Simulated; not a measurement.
# Bands by layer and vacuum level of bilayer P

How far below the vacuum do the levels of bilayer P lie, and where along the normal do they sit?

Program: an electronic-structure code. Level of theory: DFT, PBEsol, plane-wave PAW, default files, scalar-relativistic. Results are calculated unless marked as measured.

**1. The structure**

The cell holds 8 atoms: 8 P. Its edges and angles: a = 4.379 Å, b = 3.316 Å, c = 22.373 Å, α = 90.0°, β = 90.0°, γ = 90.0°. It derives from P. How the cell was made: sheets cut from a layered crystal; 2 sheets. Regions: L1, 2 atoms (2 P); L2, 2 atoms (2 P); L3, 2 atoms (2 P); rest, 2 atoms (2 P). Vacuum lies along c.

**2. Relaxing the atoms**

Levels and vacuum steps follow bond lengths, so the atoms are relaxed first. A dispersion term is on, which sets the spacing of the sheets.

File input.yaml:

```yaml
crystal:
  lattice:
    - [4.3793, 0.0, 0.0]
    - [0.0, 3.3164, 0.0]
    - [0.0, 0.0, 22.37276816]
  atoms:
    - { symbol: P, position: [0.41932, 0.5, 0.664771031] }
    - { symbol: P, position: [0.08068, 0.0, 0.664771031] }
    - { symbol: P, position: [0.91932, 0.0, 0.569531669] }
    - { symbol: P, position: [0.58068, 0.5, 0.569531669] }
    - { symbol: P, position: [0.41932, 0.0, 0.430468331] }
    - { symbol: P, position: [0.08068, 0.5, 0.430468331] }
    - { symbol: P, position: [0.91932, 0.5, 0.335228969] }
    - { symbol: P, position: [0.58068, 0.0, 0.335228969] }
kpoints:
  mp_grid: { grid: [6, 6, 1] }
scf:
  occupations: { method: fermi_dirac, width: 0.02 }
  n_extra_bands: 8
hamiltonian:
  xc: pbesol
  pseudopotentials: { kind: paw }
  dispersion: d3bj
output:
  forces: true
  write_potential: true
  volumetric_format: []
relax:
  f_tol: 0.03
  max_steps: 45
```

On the command line:

```console
$ dft run input.yaml --threads 4 --pin off --max-ram 10240MiB --backend cpu --events-out ev --progress --plain --runs-dir out
```

Numbers of over 12 decimals in the logs are rounded to 6 here.

Output:

```text
scf.n_extra_bands = 8 over 20 filled bands (N_el = 40.0): the run solves 28 bands
Engine: dft, aarch64-unknown-linux-gnu
Pseudopotentials: kind: paw
Pseudopotential: P, paw, valence charge 5, recommended cutoff 420 eV (normal), P.paw
Functional definition: PBEsol
  exchange = pbesol_x
  correlation = pbesol_c
Crystal: 8 atoms, lattice volume = 324.931 Å³
Basis set: ecut = 420 eV, 6403 PW (Γ), exchange–correlation on 60×48×300 points (8 copies of the dense FFT grid, shifted against one another)
Bands: 28, of which v1, the nominal top of the filled ones, is band 20 counted from 1 (19 counted from 0)
Symmetry: 8 space group operations
Space group: Pbcm (ITA 57), of the structure as read, at distance tolerance 6.9e-5 Å
k-points: 16 of 36
Non-local potential: P, projectors of the file, l = 0: 2, l = 1: 2, l = 2: 2
PAW form: soft (Blöchl's): semilocal exchange-correlation on the pseudo side does not see the compensation charge
PAW frozen core: P, regenerated for the run's functional, and the local potential with it (the file was generated under x = pbe(κ = 0.804, μ = 0.219515), c = pbe(β = 0.066725))
PAW one-centre angular grid: P, 110 points (default); XC on 64 Gauss nodes
Initial density: superposition of atomic densities (neutral atoms: chi_scale 0, normalization atom), corrected by the library's trained network
Initial wavefunctions: pseudopotential atomic-orbital guess
Functional: x = pbesol(κ = 0.804, μ = 0.123457), c = pbesol(β = 0.046)
SCF iter   1: F=—  HF=-5921.900350 eV  |F-HF|=—  |Δ(HF+E_count)|=         —  Δρ=2.54e-3  dr2=8.98e-2  ethr=1.77e-3  ⟨swp⟩=10.3  Hψ=3140  notcnv=0
preconditioner: auto → Resta (q_TF=auto, 1.924 Å⁻¹)  ε∞=3.2  [insulator: Δε(μ)=0.177 eV  Ē_g=8.847 eV  σ=0.020 eV  W_gap=0.98  n_scr=36 (ndim 8)  ℏωp=13.0 eV  f_vac=0.493  D(μ)=0.06/eV (n_scr^D=0)  ε∞_Penn≈3.2  vacuum switching on, ρ_ref=5.7e-3 e/Å³]
SCF iter   2: F=—  HF=-5921.893206 eV  |F-HF|=—  |Δ(HF+E_count)|=   7.14e-3  Δρ=1.57e-3  dr2=3.31e-2  ethr=2.25e-4  ⟨swp⟩=3.4  Hψ=862  notcnv=0  defer=49
SCF iter   3: F=—  HF=-5921.889784 eV  |F-HF|=—  |Δ(HF+E_count)|=   3.42e-3  Δρ=8.36e-4  dr2=3.42e-3  ethr=8.29e-5  ⟨swp⟩=2.8  Hψ=625  notcnv=0  defer=50
SCF iter   4: F=—  HF=-5921.889481 eV  |F-HF|=—  |Δ(HF+E_count)|=   3.03e-4  Δρ=1.70e-4  dr2=1.90e-4  ethr=8.55e-6  ⟨swp⟩=2.8  Hψ=759  notcnv=0  defer=51
iter 5 did not close the SCF: its close was put off for the readings that it lacked (scf_convergence_deferred on its scf_iter line)
SCF iter   5: F=-5921.889524 eV  HF=-5921.889517 eV  |F-HF|=7.16e-6  |Δ(HF+E_count)|=   3.58e-5  Δρ=4.46e-5  dr2=1.53e-5  ethr=4.74e-7  ⟨swp⟩=2.2  Hψ=632  notcnv=0  defer=51
SCF iter   6: F=-5921.889527 eV  HF=-5921.889527 eV  |F-HF|=7.15e-7  |Δ(HF+E_count)|=   9.53e-6  Δρ=1.25e-5  dr2=1.14e-6  ethr=3.82e-8  ⟨swp⟩=11.1  Hψ=4083  notcnv=0
SCF 1 converged in 6 iterations: F = -5921.889527 eV  dr2 = 1.14e-6
  greatest PAW one-centre occupation: 0.807 electrons in one spin orbital (limit 2), on the P atom at site 7 (counted from 0), in its partial waves of l = 0
relax step   1: F+E_penalty+E_count = -5921.88952730 eV  Δ(F+E_penalty+E_count) = +0.000e0 eV  max|allowed force component| = 9.794e-2 eV/Å  Δτ_max = 0.0000 Å  (6 SCF iters, dr2 threshold 2.25e-5 eV, accepted)
Initial density: handed on by an earlier stage of this run
Initial wavefunctions: those handed on with the density
iter 1 solved again at ethr=6.48e-4 eV; its pass at ethr=3.10e-3 eV (dr2=2.59e-1 eV) is discarded
SCF iter   1: F=—  HF=-5921.993058 eV  |F-HF|=—  |Δ(HF+E_count)|=         —  Δρ=1.19e-2  dr2=2.61e-1  ethr=6.48e-4  ⟨swp⟩=1.1  Hψ=2979  notcnv=0  defer=19
preconditioner: auto → LDOS  [insulator: Δε(μ)=0.268 eV  Ē_g=8.909 eV  σ=0.020 eV  W_gap=0.50  n_scr=36 (ndim 8)  ℏωp=13.0 eV  f_vac=0.510  D(μ)=1.39/eV (n_scr^D=6)  ε∞_Penn≈3.1  β→1.0]
SCF iter   2: F=—  HF=-5921.968498 eV  |F-HF|=—  |Δ(HF+E_count)|=   2.46e-2  Δρ=2.75e-3  dr2=1.48e-1  ethr=6.48e-4  ⟨swp⟩=3.5  Hψ=813  notcnv=0  defer=19
SCF iter   3: F=—  HF=-5921.957401 eV  |F-HF|=—  |Δ(HF+E_count)|=   1.11e-2  Δρ=1.74e-3  dr2=8.14e-2  ethr=3.71e-4  ⟨swp⟩=3.3  Hψ=737  notcnv=0  defer=40
SCF iter   4: F=—  HF=-5921.949239 eV  |F-HF|=—  |Δ(HF+E_count)|=   8.16e-3  Δρ=6.75e-4  dr2=1.05e-2  ethr=2.03e-4  ⟨swp⟩=2.4  Hψ=501  notcnv=0  defer=45
SCF iter   5: F=—  HF=-5921.947753 eV  |F-HF|=—  |Δ(HF+E_count)|=   1.49e-3  Δρ=1.98e-4  dr2=9.21e-4  ethr=2.62e-5  ⟨swp⟩=3.1  Hψ=695  notcnv=0  defer=47
SCF iter   6: F=—  HF=-5921.947604 eV  |F-HF|=—  |Δ(HF+E_count)|=   1.49e-4  Δρ=3.63e-5  dr2=3.29e-5  ethr=2.30e-6  ⟨swp⟩=2.2  Hψ=649  notcnv=0  defer=47
SCF iter   7: F=—  HF=-5921.947588 eV  |F-HF|=—  |Δ(HF+E_count)|=   1.66e-5  Δρ=8.24e-6  dr2=1.76e-7  ethr=8.22e-8  ⟨swp⟩=2.2  Hψ=622  notcnv=0  defer=51
SCF iter   8: F=-5921.947588 eV  HF=-5921.947588 eV  |F-HF|=6.76e-8  |Δ(HF+E_count)|=   1.83e-7  Δρ=2.50e-6  dr2=8.65e-8  ethr=2.50e-10  ⟨swp⟩=11.4  Hψ=3613  notcnv=0
SCF 2 converged in 8 iterations: F = -5921.947588 eV  dr2 = 8.65e-8
  greatest PAW one-centre occupation: 0.808 electrons in one spin orbital (limit 2), on the P atom at site 5 (counted from 0), in its partial waves of l = 0
relax step   2: F+E_penalty+E_count = -5921.94758762 eV  Δ(F+E_penalty+E_count) = -5.806e-2 eV  max|allowed force component| = 8.525e-2 eV/Å  Δτ_max = 0.1947 Å  (8 SCF iters, accepted)
SCF iter   1: F=—  HF=-5921.949387 eV  |F-HF|=—  |Δ(HF+E_count)|=         —  Δρ=1.46e-3  dr2=3.76e-3  ethr=9.43e-5  ⟨swp⟩=4.6  Hψ=1467  notcnv=0  defer=53
preconditioner: auto → LDOS  [insulator: Δε(μ)=0.342 eV  Ē_g=8.898 eV  σ=0.020 eV  W_gap=0.51  n_scr=36 (ndim 8)  ℏωp=13.0 eV  f_vac=0.504  D(μ)=1.43/eV (n_scr^D=6)  ε∞_Penn≈3.1  β→1.0]
SCF iter   2: F=—  HF=-5921.948949 eV  |F-HF|=—  |Δ(HF+E_count)|=   4.38e-4  Δρ=3.17e-4  dr2=1.75e-3  ethr=9.39e-6  ⟨swp⟩=2.6  Hψ=935  notcnv=0  defer=52
SCF iter   3: F=—  HF=-5921.948834 eV  |F-HF|=—  |Δ(HF+E_count)|=   1.15e-4  Δρ=2.10e-4  dr2=1.15e-3  ethr=4.38e-6  ⟨swp⟩=2.1  Hψ=623  notcnv=0  defer=52
SCF iter   4: F=—  HF=-5921.948712 eV  |F-HF|=—  |Δ(HF+E_count)|=   1.23e-4  Δρ=8.31e-5  dr2=1.60e-4  ethr=2.87e-6  ⟨swp⟩=2.1  Hψ=471  notcnv=0  defer=52
SCF iter   5: F=—  HF=-5921.948690 eV  |F-HF|=—  |Δ(HF+E_count)|=   2.13e-5  Δρ=2.08e-5  dr2=8.72e-6  ethr=3.99e-7  ⟨swp⟩=2.2  Hψ=542  notcnv=0  defer=52
SCF iter   6: F=—  HF=-5921.948657 eV  |F-HF|=—  |Δ(HF+E_count)|=   3.37e-5  Δρ=3.84e-6  dr2=3.07e-7  ethr=2.18e-8  ⟨swp⟩=2.1  Hψ=658  notcnv=0  defer=52
SCF iter   7: F=-5921.948657 eV  HF=-5921.948657 eV  |F-HF|=9.27e-10  |Δ(HF+E_count)|=  5.55e-10  Δρ=1.32e-6  dr2=8.12e-9  ethr=2.50e-10  ⟨swp⟩=11.0  Hψ=3388  notcnv=0
SCF 3 converged in 7 iterations: F = -5921.948657 eV  dr2 = 8.12e-9
  greatest PAW one-centre occupation: 0.807 electrons in one spin orbital (limit 2), on the P atom at site 5 (counted from 0), in its partial waves of l = 0
relax step   3: F+E_penalty+E_count = -5921.94865651 eV  Δ(F+E_penalty+E_count) = -1.069e-3 eV  max|allowed force component| = 7.830e-2 eV/Å  Δτ_max = 0.0233 Å  (7 SCF iters, accepted)
SCF iter   1: F=—  HF=-5921.948731 eV  |F-HF|=—  |Δ(HF+E_count)|=         —  Δρ=4.92e-4  dr2=5.17e-4  ethr=1.19e-5  ⟨swp⟩=4.2  Hψ=1506  notcnv=0  defer=50
preconditioner: auto → LDOS  [insulator: Δε(μ)=0.319 eV  Ē_g=8.904 eV  σ=0.020 eV  W_gap=0.50  n_scr=36 (ndim 8)  ℏωp=13.0 eV  f_vac=0.506  D(μ)=1.41/eV (n_scr^D=6)  ε∞_Penn≈3.1  β→1.0]
SCF iter   2: F=—  HF=-5921.948672 eV  |F-HF|=—  |Δ(HF+E_count)|=   5.88e-5  Δρ=1.66e-4  dr2=3.36e-4  ethr=1.29e-6  ⟨swp⟩=2.1  Hψ=868  notcnv=0  defer=50
SCF iter   3: F=—  HF=-5921.948610 eV  |F-HF|=—  |Δ(HF+E_count)|=   6.15e-5  Δρ=8.66e-5  dr2=1.28e-4  ethr=8.40e-7  ⟨swp⟩=2.1  Hψ=644  notcnv=0  defer=50
SCF iter   4: F=—  HF=-5921.948590 eV  |F-HF|=—  |Δ(HF+E_count)|=   1.99e-5  Δρ=2.71e-5  dr2=6.72e-6  ethr=3.19e-7  ⟨swp⟩=2.4  Hψ=584  notcnv=0  defer=50
SCF iter   5: F=-5921.948588 eV  HF=-5921.948588 eV  |F-HF|=3.64e-7  |Δ(HF+E_count)|=   2.00e-6  Δρ=6.14e-6  dr2=4.55e-7  ethr=1.16e-8  ⟨swp⟩=12.5  Hψ=3887  notcnv=0
SCF 4 converged in 5 iterations: F = -5921.948588 eV  dr2 = 4.55e-7
relax step   4: F+E_penalty+E_count = -5921.94858812 eV  Δ(F+E_penalty+E_count) = +6.839e-5 eV  max|allowed force component| = 6.392e-2 eV/Å  Δτ_max = 0.0102 Å  (5 SCF iters, dr2 threshold 4.65e-6 eV, rejected (line search))
SCF iter   1: F=—  HF=-5921.949461 eV  |F-HF|=—  |Δ(HF+E_count)|=         —  Δρ=2.50e-4  dr2=1.35e-4  ethr=3.39e-6  ⟨swp⟩=3.6  Hψ=1414  notcnv=0  defer=53
preconditioner: auto → LDOS  [insulator: Δε(μ)=0.328 eV  Ē_g=8.900 eV  σ=0.020 eV  W_gap=0.50  n_scr=36 (ndim 8)  ℏωp=13.0 eV  f_vac=0.505  D(μ)=1.41/eV (n_scr^D=6)  ε∞_Penn≈3.1  β→1.0]
SCF iter   2: F=—  HF=-5921.949450 eV  |F-HF|=—  |Δ(HF+E_count)|=   1.11e-5  Δρ=8.51e-5  dr2=8.30e-5  ethr=3.39e-7  ⟨swp⟩=2.2  Hψ=899  notcnv=0  defer=52
SCF iter   3: F=—  HF=-5921.949401 eV  |F-HF|=—  |Δ(HF+E_count)|=   4.92e-5  Δρ=4.40e-5  dr2=3.06e-5  ethr=2.08e-7  ⟨swp⟩=2.0  Hψ=639  notcnv=0  defer=52
SCF iter   4: F=—  HF=-5921.949396 eV  |F-HF|=—  |Δ(HF+E_count)|=   5.07e-6  Δρ=1.33e-5  dr2=1.51e-6  ethr=7.66e-8  ⟨swp⟩=2.7  Hψ=644  notcnv=0  defer=52
SCF iter   5: F=-5921.949396 eV  HF=-5921.949396 eV  |F-HF|=6.82e-8  |Δ(HF+E_count)|=   4.41e-7  Δρ=3.01e-6  dr2=9.26e-8  ethr=2.50e-10  ⟨swp⟩=9.8  Hψ=3728  notcnv=0
SCF 5 converged in 5 iterations: F = -5921.949396 eV  dr2 = 9.26e-8
relax step   5: F+E_penalty+E_count = -5921.94939551 eV  Δ(F+E_penalty+E_count) = -7.390e-4 eV  max|allowed force component| = 1.122e-2 eV/Å  Δτ_max = 0.0050 Å  (5 SCF iters, accepted)
NSCF: frozen V_eff on 16 k-points
the band table was solved once a step of the walk had ended and its energy, with any forces and stress, was formed, with the checks that follow a solve (3134 applications of the Hamiltonian). They found nothing against the state; the energy, forces and stress were not computed again (output.eigenvalues in the input reference)
SCF converged after 5 iterations
Free energy (F): -5921.949396 eV
Harris-Foulkes:  -5921.949396 eV  (|F-HF|=6.82e-8)
Internal energy: -5921.947800 eV  (E = F + TS)
E sigma→0 (E₀):  -5921.948598 eV
Entropy (-TS):   -0.001595 eV (-0.199 meV/atom)
Fermi energy:    1.176972 eV
--- Per-component energies (eV) ---
  E_band       = -224.645730
  E_kinetic    = 560.449783
  E_local      = -12914.477799  (includes V_loc(G=0)·N_el)
  E_nonlocal   = 272.657205
  E_hartree    = 6200.787112
  E_xc         = -486.654943
  E_vxc        = -483.735492  (∫ρ·V_xc dr)
  E_paw        = -4432.901263  (= ΣΔE_a)
  E_vpaw       = -61.138103  (= ΣTr[D̂ρ^β])
  E_aug_tail   = 0.000024  (compensation charges beyond the density's cutoff)
  E_ewald      = 4879.756944
  E_disp       = -1.933632  (pairwise vdW)
  E_core_change = 0.368769  (= ΣΔE_core)
  E_smearing   = -0.001595  (= −TS)
  E_closure    = 0.000000  (closes the sum)
  Σ components = -5921.949396   (vs F -5921.949396, Δ=0.00e0)
--- Forces (eV/Å), atoms counted from 1 ---
  atom   1  P      0.00471636     0.00000000     0.00220771
  atom   2  P     -0.00471636     0.00000000     0.00220771
  atom   3  P      0.01122171     0.00000000    -0.00808466
  atom   4  P     -0.01122171     0.00000000    -0.00808466
  atom   5  P      0.01122171     0.00000000     0.00808466
  atom   6  P     -0.01122171     0.00000000     0.00808466
  atom   7  P      0.00471636     0.00000000    -0.00220771
  atom   8  P     -0.00471636     0.00000000    -0.00220771
  max |Σ_I F_I| component: 1.94e-16 eV/Å
--- Band table (eV; the first three rows and the last of 16) ---
  k-point 0: bands = [... 16 lower, -1.0505, -1.0111, 0.0172, 1.2719, 1.4786, 1.7493, 2.0611, 2.1679, ... 4 higher]
  k-point 1: bands = [... 16 lower, -1.4008, -0.8269, 0.1067, 0.8492, 1.7408, 2.0301, 2.7275, 2.8233, ... 4 higher]
  k-point 2: bands = [... 16 lower, -1.4328, -0.9652, -0.5490, -0.4255, 1.1773, 1.5080, 2.5509, 2.6527, ... 4 higher]
  k-point 15: bands = [... 16 lower, -0.8485, -0.8485, -0.8485, -0.8485, 3.1382, 3.1382, 3.1382, 3.1382, ... 4 higher]
--- Relaxed structure (5 steps of the walk, 4 accepted, 0 SCFs on fresh bases) ---
  F+E_penalty+E_count = -5921.94939551 eV   max|allowed force component| = 1.122e-2 eV/Å
  atoms:
    - { symbol: P, position: [0.419025, 0.5, 0.656889] }
    - { symbol: P, position: [0.080975, 0, 0.656889] }
    - { symbol: P, position: [0.920198, 0, 0.561894] }
    - { symbol: P, position: [0.579802, 0.5, 0.561894] }
    - { symbol: P, position: [0.420198, 0, 0.438106] }
    - { symbol: P, position: [0.079802, 0.5, 0.438106] }
    - { symbol: P, position: [0.919025, 0.5, 0.343111] }
    - { symbol: P, position: [0.580975, 0, 0.343111] }
```

Wall time 9.8 s (4 threads of Arm Neoverse V2, shared host); peak memory 0.64 GiB.

Step by step:

```tsv
step	energy less that of the first step (eV)	largest force component (eV/Å)
1	0.0000	0.0979
2	-0.0581	0.0852
3	-0.0591	0.0783
4	-0.0591	0.0639
5	-0.0599	0.0112
```

Relaxation step 4 was tried and not accepted.

Forces are held to the 8 operations that the run works with; a distortion that breaks them can't arise in this run.

The atoms that moved most (Å):

```tsv
atom	dx	dy	dz	length
P1	-0.001	0.000	-0.176	0.176
P2	0.001	0.000	-0.176	0.176
P7	-0.001	0.000	0.176	0.176
P8	0.001	0.000	0.176	0.176
P5	0.004	0.000	0.171	0.171
P6	-0.004	0.000	0.171	0.171
P3	0.004	0.000	-0.171	0.171
P4	-0.004	0.000	-0.171	0.171
```

Final coordinates:

```cif
data_structure
_symmetry_space_group_name_H-M 'P 1'
_symmetry_Int_Tables_number 1
_cell_length_a 4.3793
_cell_length_b 3.3164
_cell_length_c 22.3728
_cell_angle_alpha 90.000
_cell_angle_beta 90.000
_cell_angle_gamma 90.000
_cell_volume 324.93
loop_
_atom_site_label
_atom_site_type_symbol
_atom_site_fract_x
_atom_site_fract_y
_atom_site_fract_z
_atom_site_occupancy
P1 P 0.41902 0.50000 0.65689 1
P2 P 0.08098 0.00000 0.65689 1
P3 P 0.92020 0.00000 0.56189 1
P4 P 0.57980 0.50000 0.56189 1
P5 P 0.42020 0.00000 0.43811 1
P6 P 0.07980 0.50000 0.43811 1
P7 P 0.91902 0.50000 0.34311 1
P8 P 0.58098 0.00000 0.34311 1
```

Numbers from this step:

```yaml
free_energy: -5921.9494 eV
energy_at_zero_smearing: -5921.9486 eV
smearing_term_ts: 0.001595 eV
fermi_energy: 1.177 eV
symmetry_operations: 8
work_function_upper_face: 4.483 eV
work_function_lower_face: 4.483 eV
```

The relaxation ends 7.5 meV an atom lower, with a largest force component of 0.011 eV/Å.

**3. Bands by layer**

The main run: bands along the zone's path, each state's share in the top and middle regions, the DOS and the planar potential.

File input.yaml:

```yaml
crystal:
  lattice:
    - [4.3793, 0.0, 0.0]
    - [0.0, 3.3164, 0.0]
    - [0.0, 0.0, 22.37276816]
  atoms:
    - { symbol: P, position: [0.4190247632, 0.5, 0.6568887599] }
    - { symbol: P, position: [0.0809752368, 0.0, 0.6568887599] }
    - { symbol: P, position: [0.9201979677, 0.0, 0.5618936653] }
    - { symbol: P, position: [0.5798020323, 0.5, 0.5618936653] }
    - { symbol: P, position: [0.4201979677, 0.0, 0.4381063347] }
    - { symbol: P, position: [0.0798020323, 0.5, 0.4381063347] }
    - { symbol: P, position: [0.9190247632, 0.5, 0.3431112401] }
    - { symbol: P, position: [0.5809752368, 0.0, 0.3431112401] }
kpoints:
  mp_grid: { grid: [6, 8, 1] }
scf:
  occupations: { method: fermi_dirac, width: 0.02 }
  n_extra_bands: 10
hamiltonian:
  xc: pbesol
  pseudopotentials: { kind: paw }
output:
  forces: true
  write_potential: true
  volumetric_format: []
  efg: { contact_densities: true }
  dos:
    projected: true
    de: 0.05
    e_range: [-30, 12]
    method: { smearing: { sigma: 0.12, scheme: gaussian } }
  eigenstates:
    kpoints:
      - [0.5, 0.0, 0.0]
      - [0.45, 0.0, 0.0]
      - [0.4, 0.0, 0.0]
      - [0.35, 0.0, 0.0]
      - [0.3, 0.0, 0.0]
      - [0.25, 0.0, 0.0]
      # [... 40 more points ...]
      - [0.5, 0.07142857, 0.0]
      - [0.5, 0.03571429, 0.0]
    e_range: [-8.0, 6.0]
    unfold:
      supercell_matrix: [[1, 0, 0], [0, 1, 0], [0, 0, 1]]
      layers:
        axis: 3
        edges: [0.164322, 0.418271, 0.575059, 0.575159, 0.835677]
```

Output:

```text
[...]
Crystal: 8 atoms, lattice volume = 324.931 Å³
Basis set: ecut = 420 eV, 6403 PW (Γ), exchange–correlation on 60×48×300 points (8 copies of the dense FFT grid, shifted against one another)
Bands: 30, of which v1, the nominal top of the filled ones, is band 20 counted from 1 (19 counted from 0)
Symmetry: 8 space group operations
[...]
k-points: 20 of 48
[...]
SCF iter   1: F=—  HF=-5920.029959 eV  |F-HF|=—  |Δ(HF+E_count)|=         —  Δρ=2.31e-3  dr2=6.56e-2  ethr=1.77e-3  ⟨swp⟩=10.3  Hψ=4257  notcnv=0
[...]
SCF iter   7: F=-5920.022540 eV  HF=-5920.022540 eV  |F-HF|=2.20e-8  |Δ(HF+E_count)|=   1.02e-7  Δρ=2.13e-6  dr2=1.04e-8  ethr=2.50e-10  ⟨swp⟩=19.0  Hψ=5671  notcnv=0
SCF 1 converged in 7 iterations: F = -5920.022540 eV  dr2 = 1.04e-8
[...]
NSCF: frozen V_eff on 48 k-points
SCF converged after 7 iterations
Free energy (F): -5920.022540 eV
[...]
Internal energy: -5920.021103 eV  (E = F + TS)
E sigma→0 (E₀):  -5920.021821 eV
Entropy (-TS):   -0.001437 eV (-0.180 meV/atom)
Fermi energy:    1.281395 eV
[...]
--- Forces (eV/Å), atoms counted from 1 ---
  atom   1  P      0.01546119     0.00000000     0.07851862
  atom   2  P     -0.01546119     0.00000000     0.07851862
  atom   3  P      0.00352372    -0.00000000     0.06153570
  atom   4  P     -0.00352372     0.00000000     0.06153570
  atom   5  P      0.00352372    -0.00000000    -0.06153570
  atom   6  P     -0.00352372     0.00000000    -0.06153570
  atom   7  P      0.01546119     0.00000000    -0.07851862
  atom   8  P     -0.01546119     0.00000000    -0.07851862
  max |Σ_I F_I| component: 2.78e-17 eV/Å
--- PAW observables at the nuclei: V_zz in 10²¹ V/m², potentials from the cell's mean, atoms counted from 1 ---
  atom   1  P  V_zz =    -7.886783   η = 0.0369   by run symmetry: allowed
            electrostatic potential = -1486.009670 V   contact ρ = 15968.632818 e/Å³
  atom   2  P  V_zz =    -7.886783   η = 0.0369   by run symmetry: allowed
            electrostatic potential = -1486.009670 V   contact ρ = 15968.632818 e/Å³
  atom   3  P  V_zz =    -6.890702   η = 0.0205   by run symmetry: allowed
            electrostatic potential = -1485.904275 V   contact ρ = 15969.088620 e/Å³
  atom   4  P  V_zz =    -6.890702   η = 0.0205   by run symmetry: allowed
            electrostatic potential = -1485.904275 V   contact ρ = 15969.088620 e/Å³
  atom   5  P  V_zz =    -6.890702   η = 0.0205   by run symmetry: allowed
            electrostatic potential = -1485.904275 V   contact ρ = 15969.088620 e/Å³
  atom   6  P  V_zz =    -6.890702   η = 0.0205   by run symmetry: allowed
            electrostatic potential = -1485.904275 V   contact ρ = 15969.088620 e/Å³
  atom   7  P  V_zz =    -7.886783   η = 0.0369   by run symmetry: allowed
            electrostatic potential = -1486.009670 V   contact ρ = 15968.632818 e/Å³
  atom   8  P  V_zz =    -7.886783   η = 0.0369   by run symmetry: allowed
            electrostatic potential = -1486.009670 V   contact ρ = 15968.632818 e/Å³
--- Band table (eV; the first three rows and the last of 20) ---
  k-point 0: bands = [... 16 lower, -1.0547, -1.0135, 0.0179, 1.2729, 1.4776, 1.7440, 2.0604, 2.1646, ... 6 higher]
  k-point 1: bands = [... 16 lower, -1.4615, -0.9005, 0.1218, 1.0608, 1.6330, 2.1302, 3.0073, 3.1870, ... 6 higher]
  k-point 2: bands = [... 16 lower, -1.3230, -0.7460, -0.0558, 0.2285, 1.3830, 1.7574, 2.3394, 2.8751, ... 6 higher]
  k-point 19: bands = [... 16 lower, -0.8485, -0.8485, -0.8485, -0.8485, 3.1367, 3.1367, 3.1367, 3.1367, ... 6 higher]
```

It took 9.2 s on 4 threads; peak memory 0.7 GiB.

Numbers from this step:

```
free energy                                    : -5920.0225 eV
energy at zero smearing                        : -5920.0218 eV
smearing term TS                               : 0.001437 eV
Fermi energy                                   : 1.281 eV
zero of energy                                 : Fermi level
share of occupied states in no projected shell : 0.0166 of the occupied states in the window
DOS at the Fermi level                         : 0.7529 states/eV/cell
work function, upper face                      : 4.382 eV
work function, lower face                      : 4.382 eV
```

(Continued in part 2 of 2.)

[Logs are printed without paths, hosts, clocks, repeated set-up lines and the standing remarks that a program may print on its own settings, such as how far it seeks lower states.]

[Hosts, paths, dates, database ids (printed as entryN), source tags and the programs' standing remarks are cut or masked in the printed files.]

[Maps of the electrostatic potential energy from the program leave out the sawtooth potential of an applied field or a dipole correction, so their vacuum need not be flat; work functions include it.]
